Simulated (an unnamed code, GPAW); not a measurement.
# Energy-loss spectra of InGaSeS (model structure) at finite momentum

What would EELS show for InGaSeS (model structure) at finite q? The structure is a model built here, which may or may not match a known phase. The cell is first relaxed with the unnamed code.

Calculated with GPAW 26.7.0; DFT, PBE, plane-wave PAW (GPAW data sets), scalar-relativistic, RPA, finite momentum transfer.

Report form: the programs' logs are mostly left out.

### Step 1. The structure

The cell holds 4 atoms: 1 In, 1 Se, 1 Ga and 1 S. Cell: a = 3.870 Å, b = 3.870 Å, c = 33.588 Å, α = 90.0°, β = 90.0°, γ = 120.0°. The Ga of the upper face replaced by In in a single layer of Ga2SeS. Vacuum lies along c. The height across the vacuum is the one that the program set for its solve, not the one typed.

### Step 2. Relaxation

The structure was built or cut out here, so it is relaxed before any spectrum is computed.

This step: DFT, PBE, plane-wave PAW, default files, scalar-relativistic, relaxation (unnamed code).

The input, input.yaml:

```yaml
crystal:
  lattice:
    - [3.8702426644, 0.0, 0.0]
    - [-1.9351213322, 3.3517284662, 0.0]
    - [0.0, 0.0, 20.71316188]
  atoms:
    - { symbol: In, position: [0.6666666667, 0.3333333333, 0.56640308] }
    - { symbol: Se, position: [0.0, 0.0, 0.38186133] }
    - { symbol: Ga, position: [0.6666666667, 0.3333333333, 0.44242972] }
    - { symbol: S, position: [0.0, 0.0, 0.61813867] }
  periodic: [true, true, false]
kpoints:
  mp_grid: { grid: [7, 7, 1] }
scf:
  occupations: { method: fermi_dirac, width: 0.05 }
hamiltonian:
  xc: pbe
output:
  forces: true
  stress: true
relax:
  f_tol: 0.02
  max_steps: 50
  cell: {}
```

Command:

```bash
dft run input.yaml --threads 1 --pin off --max-ram 4096MiB --backend cpu --events-out ev --progress --plain --runs-dir out
```

It took 47 s on 1 thread of Arm Neoverse V2, shared host; peak memory 0.57 GiB.

With the open boundary the program solves in a cell lengthened to 33.6 Å along the normal; volumes below are of that cell.

Relaxation path:

```tsv
step	energy less that of the first step (eV)	largest force component (eV/Å)	volume (Å³)
1	0.0000	1.2288	435.70
2	-0.0883	0.6547	437.58
3	-0.1161	0.0361	435.72
4	-0.1163	0.0067	435.21
5*	-0.1163	0.0066	435.21
```

Relaxation steps marked * repeat the geometry before them on a plane-wave basis chosen anew for their cell, so energy and pressure can jump there.

Forces are held to the 6 operations that the run works with; a distortion that breaks them can't arise in this run.

```tsv
cell as run	before	after	change
a (Å)	3.870	3.868	-0.1 %
b (Å)	3.870	3.868	-0.1 %
```

The atoms that moved most (Å, along periodic axes as changes of fractional coordinates times the final cell, across vacuum about the mean position):

```tsv
atom	dx	dy	dz	length
S4	0.000	0.000	0.117	0.117
Ga3	0.000	0.000	-0.100	0.100
In1	0.000	0.000	-0.015	0.015
```

The relaxed structure:

```xyz
4
Lattice="3.8681 0.0000 0.0000 -1.9340 3.3498 0.0000 0.0000 0.0000 33.5881" Properties=species:S:1:pos:R:3
In    1.9340    1.1166   11.7172
Se    0.0000    0.0000    7.9076
Ga    1.9340    1.1166    9.0644
S     0.0000    0.0000   12.9201
```

The relaxation ends with a largest force component of 0.0066 eV/Å.

### Step 3. Ground state

The self-consistent density comes first; it also tells whether there is a gap, which decides the occupations and the need for a Drude term.

This step: DFT, PBE, plane-wave PAW (GPAW data sets), scalar-relativistic, ground state (GPAW 26.7.0).

The cell differs from the one that the last finished run ended in (c 33.588 → 20.713 Å).

The input, gs.py:

```python
from ase import Atoms
from ase.dft.bandgap import bandgap
from gpaw import GPAW, PW, FermiDirac

atoms = Atoms(['In', 'Se', 'Ga', 'S'],
              cell=[[3.868054306688, -0.000000000029, 0.000000000000],
                    [-1.934027153319, 3.349833292824, 0.000000000000],
                    [0.000000000000, 0.000000000000, 20.713161880000]],
              scaled_positions=[[0.666666666667, 0.333333333333, 0.562924676900],
                                [0.000000000000, 0.000000000000, 0.379001225500],
                                [0.666666666667, 0.333333333333, 0.434850391500],
                                [0.000000000000, 0.000000000000, 0.620998774500]],
              pbc=[True, True, False])
atoms.calc = GPAW(mode=PW(500), xc='PBE', kpts={'size': (7, 7, 1), 'gamma': True},
                  occupations=FermiDirac(0.05), maxiter=150, txt='gs.txt')
print('energy (eV)', atoms.get_potential_energy())
print('Fermi level (eV)', atoms.calc.get_fermi_level())
print('valence electrons', atoms.calc.get_number_of_electrons())
print('gap (eV)', bandgap(atoms.calc, output=None)[0])
print('direct gap (eV)', bandgap(atoms.calc, direct=True, output=None)[0])
atoms.calc.write('gs.gpw')
```

Command:

```bash
OMP_NUM_THREADS=1 python gs.py
```

Numbers from this step:

* energy: -15.50 eV
* Fermi energy: -1.425 eV
* gap on the k-mesh: 1.642 eV
* direct gap on the mesh: 1.730 eV
* electrons: 28

There is a gap, 1.64 eV on this mesh (points off the mesh can give less).

### Step 4. Bands for the response

At the fixed density, many empty bands are solved on the mesh of the response, since the spectrum sums over them.

This step: DFT, PBE, plane-wave PAW (GPAW data sets), scalar-relativistic, bands at fixed density (GPAW 26.7.0).

The input, nscf.py:

```python
from ase.dft.bandgap import bandgap
from gpaw import GPAW, FermiDirac

calc = GPAW('gs.gpw').fixed_density(kpts={'size': (24, 24, 1), 'gamma': True}, nbands=66, convergence={'bands': 60},
                                    occupations=FermiDirac(0.001), txt='nscf.txt')
print('gap (eV)', bandgap(calc, output=None)[0])
print('direct gap (eV)', bandgap(calc, direct=True, output=None)[0])
print('top band over the Fermi level (eV)', min(calc.get_eigenvalues(kpt=k)[59] for k in range(len(calc.get_ibz_k_points()))) - calc.get_fermi_level())
calc.write('full.gpw', mode='all')
```

Command:

```bash
OMP_NUM_THREADS=1 python nscf.py
```

This step gave:

| Property | Result |
| --- | --- |
| gap on the k-mesh | 1.639 eV |

### Step 5. Loss at finite momentum

At finite momentum transfer the loss function −Im 1/ε shows plasmons and single-particle transitions.

This step: DFT, PBE, plane-wave PAW (GPAW data sets), scalar-relativistic, RPA, finite momentum transfer (GPAW 26.7.0).

The input, eels.py:

```python
import numpy as np
from gpaw.response.df import DielectricFunction

df = DielectricFunction('full.gpw', frequencies={'type': 'nonlinear', 'domega0': 0.03, 'omega2': 8},
                        ecut=30,
                        eta=0.05,
                        nbands=60,
                        truncation='2D',
                        txt='df.txt')
for i, q_c in enumerate([[0.0833333333, 0.0833333333, 0.0000000000], [0.2500000000, 0.2500000000, 0.0000000000], [0.5000000000, 0.5000000000, 0.0000000000]]):
    df.get_eels_spectrum(xc='RPA', q_c=np.array(q_c), filename=f'eels_{i}.csv')
```

Command:

```bash
OMP_NUM_THREADS=1 python eels.py
```

This step gave:

```
centre of weight of the strongest loss peak in the window : 12.39 eV
```

The loss function −Im 1/ε(q,E) has structure finer than the step of the table below, so its rows give means over 1 eV, whole bins alone (the curve runs from 0 to 17.7 eV). Peaks (eV: height): q = 0.27 Å⁻¹ 12.5: 1.13; q = 0.81 Å⁻¹ 12.3: 0.332, 13.9: 0.369, 17.3: 0.497; q = 1.62 Å⁻¹ 8.6: 0.0804, 11.6: 0.176, 13.7: 0.207.

The momentum lies along (0.50, 0.87, 0.00); shown as far as the bands summed reach, 18 eV; for a sheet the height is as the program scales it. Loss function −Im 1/ε(q,E) against energy loss; means over each step:

```tsv
energy loss (eV)	q = 0.27 Å⁻¹	q = 0.81 Å⁻¹	q = 1.62 Å⁻¹
1	7.0e-4	3.4e-4	1.3e-4
2	0.00418	0.00284	4.3e-4
3	0.0357	0.0162	0.00304
4	0.0597	0.0318	0.0157
5	0.126	0.0868	0.0413
6	0.245	0.0970	0.0369
7	0.258	0.122	0.0439
8	0.411	0.154	0.0534
9	0.573	0.180	0.0599
10	0.642	0.202	0.0706
11	0.767	0.226	0.109
12	0.974	0.301	0.142
13	1.01	0.292	0.150
14	0.802	0.341	0.176
15	0.553	0.341	0.145
16	0.479	0.348	0.174
17	0.409	0.444	0.185
```

### Step 6. Results

```json
{"centre of weight of the strongest loss peak in the window (loss at finite momentum, q = 0.27 per Å)": "12.4 eV"}
```

At q = 0.27 Å⁻¹ the loss function has distinct maxima near 6.2 eV, 9.1 eV, 12.5 eV and 13.6 eV. Heights and fine structure depend on the k-mesh and the broadening typed. The window ends at 18 eV, and stronger loss can lie above it. Excitons are missing, and the PBE gap sets the onset of loss too low as a rule.

[Machine, clock and banner lines and Python warnings are left out of the logs.]

[Logs are printed without paths, hosts, clocks, repeated set-up lines and the standing remarks that a program may print on its own settings, such as how far it seeks lower states.]

[Hosts, paths, dates, database ids (printed as entryN), source tags and the programs' standing remarks are cut or masked in the printed files.]
